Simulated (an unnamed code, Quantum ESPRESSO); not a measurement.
# CsI (Pm-3m): converging a phonon run, part 5 of 5

Aim: how the phonons of CsI (Pm-3m) move with one setting, and at what cost.

Quantum ESPRESSO 7.5; DFT PBEsol, scalar-relativistic, plane waves, PseudoDojo norm-conserving pseudopotentials.

So far. Step 23 (Zone-centre response, ecutrho 840 Ry): The highest optical mode without the LO-TO term lies at 57.8 cm⁻¹, +0.0 from the run before. Step 24 (The series together: ecutrho/ecutwfc): The optical modes lie up to 0.0 cm⁻¹ from the reference run of the series, and 0.00 cm⁻¹ in the run next to it. These are the frequencies of ph.x before the sum rule.

## Step 25: A second program

The same cell goes through another code at the same cutoff. The files are of one family, but the unnamed code's library holds files of its own making for some heavy elements, so those for I may differ. Its k mesh is centred on Γ.

This step: DFT PBEsol, scalar-relativistic, plane waves, norm-conserving pseudopotentials of its library (PseudoDojo's, some remade) (unnamed code).

File input.yaml:

```yaml
crystal:
  lattice:
    - [4.5079076312, 0.0, 0.0]
    - [0.0, 4.5079076312, 0.0]
    - [0.0, 0.0, 4.5079076312]
  atoms:
    - { symbol: Cs, position: [0.0, 0.0, 0.0] }
    - { symbol: I, position: [0.5, 0.5, 0.5] }
kpoints:
  mp_grid: { grid: [4, 4, 4] }
hamiltonian:
  xc: pbesol
  pseudopotentials: { kind: nc, accuracy: standard }
scf:
  occupations: { method: fixed }
output:
  eigenvalues: true
basis:
  ecutwfc: 952.399
phonons:
  method: dfpt
  dielectric: true
  rigid_motions: translations
```

The run is started by

```console
$ dft run input.yaml --threads 2 --pin off --max-ram 4096MiB --backend cpu --events-out ev --progress --plain --runs-dir out
```

Numbers of over 12 decimals in the logs are rounded to 6 here.

What it wrote:

```text
Engine: dft, x86_64-unknown-linux-gnu
Pseudopotentials: kind: nc
Pseudopotential: Cs, nc, valence charge 9, recommended cutoff 680.284656 eV (normal), Cs.nc.paw (PseudoDojo's, or run here from an input of PseudoDojo's; its table is named by hamiltonian.pseudopotentials.accuracy)
Pseudopotential: I, nc, valence charge 7, recommended cutoff 952.398519 eV (normal), I.nc.paw (PseudoDojo's, or run here from an input of PseudoDojo's; its table is named by hamiltonian.pseudopotentials.accuracy)
Functional definition: PBEsol
  exchange = pbesol_x
  correlation = pbesol_c
Crystal: 2 atoms, lattice volume = 91.606 Å³
Basis set: ecut = 952.399 eV, 6043 PW (Γ), exchange–correlation on 96×96×96 points (8 copies of the dense FFT grid, shifted against one another)
Bands: 12, of which v1, the nominal top of the filled ones, is band 8 counted from 1 (7 counted from 0)
Symmetry: 48 space group operations
k-points: 18 of 64 (irreducible under 8 space group operations, time reversal used)
Non-local potential: Cs, projectors of the file, l = 0: 2, l = 1: 2, l = 2: 2, l = 3: 2
Non-local potential: I, projectors of the file, l = 0: 2, l = 1: 2, l = 2: 2, l = 3: 2
Initial density: superposition of atomic densities (chi_scale 0.1, normalization cell, long waves kept (reshape's long-wave potential 0.00 eV rms))
Initial wavefunctions: pseudopotential atomic-orbital guess
Functional: x = pbesol(κ = 0.804, μ = 0.123457), c = pbesol(β = 0.046)
SCF iter   1: F=—  HF=-991.843120 eV  |F-HF|=—  |Δ(HF+E_count)|=         —  Δρ=1.89e-2  dr2=8.60e-1  ethr=3.10e-3  ⟨swp⟩=6.6  Hψ=1317  notcnv=0  defer=14
preconditioner: auto → Resta (q_TF=auto, 2.040 Å⁻¹)  ε∞=2.9  [insulator: Δε(μ)=2.965 eV  Ē_g=10.630 eV  n_scr=18 (ndim 8)  ℏωp=14.5 eV  f_vac=0.000  ε∞_Penn≈2.9]
SCF iter   2: F=—  HF=-991.539795 eV  |F-HF|=—  |Δ(HF+E_count)|=   3.03e-1  Δρ=6.98e-3  dr2=1.35e-1  ethr=3.10e-3  ⟨swp⟩=3.6  Hψ=506  notcnv=0  defer=28
SCF iter   3: F=—  HF=-991.486110 eV  |F-HF|=—  |Δ(HF+E_count)|=   5.37e-2  Δρ=1.88e-3  dr2=5.00e-3  ethr=8.43e-4  ⟨swp⟩=3.2  Hψ=414  notcnv=0  defer=30
SCF iter   4: F=—  HF=-991.487418 eV  |F-HF|=—  |Δ(HF+E_count)|=   1.31e-3  Δρ=3.16e-4  dr2=1.37e-4  ethr=3.13e-5  ⟨swp⟩=2.9  Hψ=531  notcnv=0  defer=35
SCF iter   5: F=—  HF=-991.487490 eV  |F-HF|=—  |Δ(HF+E_count)|=   7.20e-5  Δρ=4.24e-5  dr2=2.75e-6  ethr=8.54e-7  ⟨swp⟩=2.0  Hψ=386  notcnv=0  defer=34
SCF iter   6: F=—  HF=-991.487491 eV  |F-HF|=—  |Δ(HF+E_count)|=   1.67e-6  Δρ=6.71e-6  dr2=4.40e-8  ethr=1.72e-8  ⟨swp⟩=2.1  Hψ=359  notcnv=0  defer=30
SCF iter   7: F=—  HF=-991.487480 eV  |F-HF|=—  |Δ(HF+E_count)|=   1.15e-5  Δρ=1.02e-6  dr2=1.25e-9  ethr=2.75e-10  ⟨swp⟩=2.7  Hψ=419  notcnv=0  defer=23
SCF iter   8: F=-991.487480 eV  HF=-991.487480 eV  |F-HF|=2.90e-11  |Δ(HF+E_count)|=  7.98e-10  Δρ=1.26e-7  dr2=2.35e-11  ethr=1.00e-12  ⟨swp⟩=13.9  Hψ=2215  notcnv=0
SCF 1 converged in 8 iterations: F = -991.487480 eV  dr2 = 2.35e-11
DFPT response loops at Γ: preconditioner auto → none (the input reference at scf.mixing.eps_inf says where Resta's filter doesn't serve); β = 0.50; Broyden in place of MSR1
── the response to a field inside a basis, on 6×6×6 k-points: an SCF that follows is theirs, and a resumed run solves both again ──
Bands: 9, of which v1, the nominal top of the filled ones, is band 8 counted from 1 (7 counted from 0)
k-points: 10 of 216
Initial density: handed on by an earlier stage of this run
Initial wavefunctions: pseudopotential atomic-orbital guess (no wavefunctions were taken with the density)
Eigensolver: Dense (10 Hₖ)
SCF iter   1: F=—  HF=-991.488765 eV  |F-HF|=—  |Δ(HF+E_count)|=         —  Δρ=1.01e-4  dr2=1.47e-5  ethr=1.00e-1
preconditioner: auto → Resta (q_TF=auto, 2.040 Å⁻¹)  ε∞=3.1  [insulator: Δε(μ)=4.483 eV  Ē_g=9.949 eV  n_scr=18 (ndim 8)  ℏωp=14.5 eV  f_vac=0.000  ε∞_Penn≈3.1]
SCF iter   2: F=—  HF=-991.488763 eV  |F-HF|=—  |Δ(HF+E_count)|=   2.04e-6  Δρ=4.74e-5  dr2=2.88e-6  ethr=9.20e-8
SCF iter   3: F=-991.488764 eV  HF=-991.488764 eV  |F-HF|=7.41e-8  |Δ(HF+E_count)|=   1.99e-7  Δρ=8.82e-6  dr2=7.07e-8  ethr=1.80e-8
SCF 1 converged in 3 iterations: F = -991.488764 eV  dr2 = 7.07e-8
DFPT response loops at Γ: mixed as the last ones told, above
WARN: field response: ε∞ stands inside a basis, on 6×6×6 points; the force constants stand on the 4×4×4 k-mesh, whose period is 10.98 times the interband length at k = (0.0000, 0.0000, 0.0000), direct gap 3.917 eV, under 14: take them and everything formed from them as unconverged, and compare with a denser kpoints.mp_grid
SCF converged after 8 iterations
Free energy (F): -991.487480 eV
Harris-Foulkes:  -991.487480 eV  (|F-HF|=2.90e-11)
Internal energy: -991.487480 eV  (E = F + TS)
E sigma→0 (E₀):  -991.487480 eV
Fermi energy:    3.361718 eV
--- Per-component energies (eV) ---
  E_band       = -55.109851
  E_kinetic    = 227.268706
  E_local      = -423.367389  (includes V_loc(G=0)·N_el)
  E_nonlocal   = 144.489785
  E_hartree    = 105.462835
  E_xc         = -294.850561
  E_vxc        = -214.426624  (∫ρ·V_xc dr)
  E_ewald      = -750.490857
  E_smearing   = -0.000000  (= −TS)
  E_closure    = 0.000000  (closes the sum)
  Σ components = -991.487480   (vs F -991.487480, Δ=0.00e0)
--- Band table (eV; the first three rows and the last of 18) ---
  k-point 0: bands = [... 4 lower, -3.6226, 3.2818, 3.2818, 3.2818, 7.1987, 7.3929, 7.3929, 11.2113]
  k-point 1: bands = [... 4 lower, -3.5845, 2.3454, 3.1918, 3.1918, 7.7717, 8.3358, 8.7788, 11.0714]
  k-point 2: bands = [... 4 lower, -3.5455, 1.6730, 3.0978, 3.0978, 8.4700, 9.8743, 9.9579, 10.1880]
  k-point 17: bands = [... 4 lower, -3.9092, 1.9357, 1.9357, 1.9357, 10.5506, 10.5506, 10.5506, 11.3700]
--- Phonons (Γ-DFPT): 2 representative perturbations + reference, on 18 of 64 k-points (Σ response iterations 6) ---
  k mesh reduced under 8 symmetry operations, with k and −k counted as one. Each operation leaves every solved perturbation unchanged. A smaller set is not considered because the run solves the response to a homogeneous field
  ASR residual: 1.325e-4 → 0.000e0 eV/Å²; symmetrization residual: 1.745e-5 eV/Å²
  ASR residual per site (eV/Å²): 1.33e-4 3.52e-5
  Γ frequencies (cm⁻¹): 0.00 0.00 0.00 57.77 57.77 57.77
  ε∞ (high-frequency dielectric tensor):
        3.498208    -0.000000     0.000000
       -0.000000     3.498208     0.000000
        0.000000     0.000000     3.498208
  ε⁰ (static dielectric tensor: ions relaxed, cell fixed):
        7.825807    -0.000000    -0.000000
       -0.000000     7.825807    -0.000000
       -0.000000    -0.000000     7.825807
  ε⁰ − ε∞ (ionic part):
        4.327599     0.000000    -0.000000
        0.000000     4.327599    -0.000000
       -0.000000    -0.000000     4.327599
  softest optical mode at Γ: 57.77 cm⁻¹; the repairs (sum rule, projections) moved no ω² at Γ by more than (0.70 cm⁻¹)²
  Born effective charges Z* (e; rows j = field, columns β = displacement):
    site 0:
         1.32121    0.00000    0.00000
         0.00000    1.32121    0.00000
        -0.00000    0.00000    1.32121
    site 1:
        -1.32121   -0.00000    0.00000
        -0.00000   -1.32121    0.00000
         0.00000    0.00000   -1.32121
  Z* charge neutrality: 3.650e-3 e pre-enforcement
  solved inside a basis spanned on kpoints, on 6×6×6 k-points, its susceptibility summed on 8×8×8: ε∞ is read to err by 1.0e-2, Z* by 1.2e-2 e (field_mesh: kpoints solves on kpoints); Z* is corrected for what the basis lacks
  optical modes at Γ without the LO–TO term, one row a degenerate level:
      ω (cm⁻¹)  modes    IR ((D/Å)²/amu)
         57.77      3             1.8611
  optical modes at Γ + LO–TO along q̂ = [1.0000, 0.0000, 0.0000]:
      ω (cm⁻¹)  modes    IR ((D/Å)²/amu)
         57.77      2             1.2407
         86.41      1             0.6204
  optical modes at Γ + LO–TO along q̂ = [0.0000, 1.0000, 0.0000]:
      ω (cm⁻¹)  modes    IR ((D/Å)²/amu)
         57.77      2             1.2407
         86.41      1             0.6204
  optical modes at Γ + LO–TO along q̂ = [0.0000, 0.0000, 1.0000]:
      ω (cm⁻¹)  modes    IR ((D/Å)²/amu)
         57.77      2             1.2407
         86.41      1             0.6204
```

The job ended after 20 s (2 threads of AMD EPYC 9R14 (Zen 4), shared host; peak memory 0.84 GiB).

This step gave:

```yaml
sum_rule_residual_before_enforcement: 1.33e-4 eV/Å²
miss_of_the_charge_sum_rule: 0.003650 e
estimated_error_of_the_dielectric_tensor: 0.01042
estimated_error_of_the_born_charges: 0.01232 e
highest_optical_zone_centre_mode_no_lo_to_term: 57.77 cm⁻¹
lowest_optical_zone_centre_mode: 57.77 cm⁻¹
mean_high_frequency_dielectric_constant: 3.498
largest_born_charge_in_size_third_of_the_trace: 1.321 e
mean_static_dielectric_constant: 7.826
highest_mode_moved_by_the_lo_to_term: 86.41 cm⁻¹
```

Transverse modes. Lines of the infrared spectrum (strongest = 100):

| position (cm⁻¹) | label | IR intensity ((D/Å)²/amu), degenerate modes summed, relative |
| --- | --- | --- |
| 58 | T1u | 100 |

The log warns that the force constants on this k mesh are to be taken as unconverged.

## Step 26: Side by side: QE PseudoDojo and the unnamed code, library NC

Numbers from this step:

| Quantity | Value |
| --- | --- |
| root-mean-square difference | 0.06 cm⁻¹ |
| largest difference | 0.06 cm⁻¹ |

Frequencies side by side, by row:

| q (reciprocal lattice) | mode | QE PseudoDojo (cm⁻¹) | unnamed code, library NC (cm⁻¹) |
| --- | --- | --- | --- |
| 0 0 0 | 1 | 0 | 0 |
| 0 0 0 | 2 | 0 | 0 |
| 0 0 0 | 3 | 0 | 0 |
| 0 0 0 | 4 | 57.83 | 57.77 |
| 0 0 0 | 5 | 57.83 | 57.77 |
| 0 0 0 | 6 | 57.83 | 57.77 |

The two runs side by side. Further quantities:

| quantity | QE PseudoDojo | unnamed code, library NC |
| --- | --- | --- |
| mean ε∞ | 3.59 | 3.498 |
| largest Born charge in size (e; the first before, the second after the charge sum rule) | 1.384 | 1.321 |
| summed IR intensity ((D/Å)²/amu) | 1.954 | 1.861 |

At the zone centre the largest difference (acoustic modes at Γ apart) is 0.1 % of the highest mode; the largest Born charge differs by 4.8 %.

## Step 27: What came out

```json
{"space group after relaxation": "Pm-3m", "volume per atom": "45.8 Å³", "gap on the k-mesh": "3.84 eV", "highest optical zone-centre mode (no LO-TO term)": "57.8 cm⁻¹", "highest mode moved by the LO-TO term (probably not converged in the k mesh)": "87.0 cm⁻¹", "mean high-frequency dielectric constant (probably not converged in the k mesh)": "3.59", "largest Born charge in size (third of the trace) (probably not converged in the k mesh)": "1.38 e", "mean static dielectric constant (probably not converged in the k mesh)": "8.12", "imaginary optical modes at the zone centre (no q mesh in this session)": "none", "shift between the two tightest values of ecutrho/ecutwfc": "0 cm⁻¹", "largest difference from the unnamed code, library NC": "0.06 cm⁻¹"}
```

What this shows: The step to the tightest ecutrho/ecutwfc moves no mode (acoustic ones at Γ apart) by more than 0.05 cm⁻¹, and from ecutrho/ecutwfc 4 on these modes hold within 1 cm⁻¹ of the tightest run. Over the series in ecutrho/ecutwfc the highest listed mode runs from 57.8 to 57.8 cm⁻¹. Over the series in alpha_mix the highest listed mode runs from 57.8 to 57.8 cm⁻¹. At the PBEsol level the optical modes of CsI (Pm-3m) at the zone centre (no LO-TO term) lie at 58 cm⁻¹. Along the directions run, the highest mode that the macroscopic field moves lies at 87 cm⁻¹. Lattice motion raises the mean dielectric constant from 3.590 to 8.124. The Born charges miss their sum rule by 0.060 e, a sign that the k mesh or the cutoff is short for the field response. ε∞, the Born charges and what follows from them are probably not converged in the k mesh. The Lyddane-Sachs-Teller relation holds: (ωLO/ωTO)² is 2.26 and ε₀/ε∞ is 2.26. QE PseudoDojo and the unnamed code, library NC agree to 0.06 cm⁻¹ (0.1 % of the highest mode compared) on all solved modes but the acoustic ones at Γ, without the LO-TO term. These are harmonic frequencies at zero temperature: anharmonic shifts and linewidths and thermal expansion are left out. Spin-orbit coupling is left out, which can matter for the heavy elements here. The unnamed code's log warns that force constants on this k mesh are to be taken as unconverged, an error that the frequencies of both programs share.

[Host names and launcher messages were left out of these logs when they were recorded.]

[Logs are printed without paths, hosts, clocks, repeated set-up lines and the standing remarks that a program may print on its own settings, such as how far it seeks lower states.]

[Hosts, paths, dates, database ids (printed as entryN), source tags and the programs' standing remarks are cut or masked in the printed files.]
